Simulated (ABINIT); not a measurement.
AlGaN2 (P3m1), treated twice.

The structure is trigonal, space group P3m1 (No. 156). Conventional cell: a = 3.145 Å, b = 3.145 Å, c = 5.097 Å, α = 90.00°, β = 90.00°, γ = 120.00°. Nearest to Al lie 4 N at 1.89 to 1.90 Å. Nearest to Ga lie 4 N at 1.93 to 1.96 Å. Nearest to N lie 3 Al at 1.90 Å and 1 Ga at 1.96 Å. Nearest to N lie 1 Al at 1.89 Å and 3 Ga at 1.93 Å. Farther neighbours and most contacts between anions are not listed.

```xyz
4
Lattice="3.1453 0.0000 0.0000 -1.5726 2.7239 0.0000 0.0000 0.0000 5.0969" Properties=species:S:1:pos:R:3 pbc="T T T"
Al    0.0000    0.0000    5.0931
Ga    1.5726    0.9080    2.5340
N     1.5726    0.9080    0.5699
N     0.0000    0.0000    3.2017
```

The cell and positions are those that the Materials Project relaxed with its own functionals (PBE, PBE+U or r2SCAN), kept fixed.

The first (ABINIT, G0W0 on LDA, norm-conserving files, 3×3×2 mesh, 30 bands, screening to 87.1 eV, Godby-Needs plasmon pole) moved the gap on the mesh from 2.92 eV to 3.83 eV.

Q: What gap does the second give (ABINIT, self-consistent COHSEX on LDA, norm-conserving files, 3×3×2 mesh, 30 bands, screening to 87.1 eV, static, carried to self-consistency)?

5.14 eV, that is +1.31 eV from the first. The static self-energy lacks the factor Z, and iterating it weakens the screening, so it overshoots.

The 3×3×2 mesh is coarse for this cell, which bears on the long-range parts of exchange and screening.

The norm-conserving file of at least one element keeps a d shell over frozen s and p shells of the same row. Exchange with those shells is missing from the self-energy, an error of 0.3 to 0.9 eV in cases checked, whose sign depends on which edge lies on those atoms.

Measured cost of this study's runs, whether or not they are used above (ABINIT, LDA, AlGaN2, 4 atoms, cutoff 36 Ha), all on 4 MPI ranks of Arm Neoverse V1, shared host:

| run | k-mesh | bands | screening cutoff | frequencies | runs | wall time |
| --- | --- | --- | --- | --- | --- | --- |
| SCF | 6×6×4 | – | – | – | 1 | 18 s |
| states at fixed density | 3×3×2 | 34 | – | – | 1 | 6.9 s |
| screening | 3×3×2 | 30 | 3.2 Ha | plasmon pole | 1 | 4.5 s |
| G0W0 self-energy | 3×3×2 | 30 | 3.2 Ha | plasmon pole | 1 | 3.3 s |
| self-consistent COHSEX self-energy, one cycle | 3×3×2 | 30 | 3.2 Ha | – | 6 | 7.8 to 7.9 s each |
| screening, one cycle | 3×3×2 | 30 | 3.2 Ha | – | 9 | 3.7 to 3.9 s each |

Each time is that of one step. Some steps read the files of earlier runs, which need not all be listed here.

[Paths, hosts, dates, memory and timing lines, banners, echoed tables and standing remarks are left out of the program output.]

[Logs are printed without paths, hosts, clocks, repeated set-up lines and the standing remarks that a program may print on its own settings, such as how far it seeks lower states.]

[Runs of the session that timed out or met a known fault of the program may be left out.]

[Hosts, paths, dates, database ids (printed as entryN), source tags and the programs' standing remarks are cut or masked in the printed files.]

[G0W0 gaps are taken among the corrected bands and points alone; a level outside them can change the order at an edge.]

[Where the unnamed code stands beside ABINIT at settings called matched, ABINIT's density can come from a denser mesh and the files from another edition; pairs whose starting gaps differed by over 0.03 eV were left out, so agreement reads better than it is.]
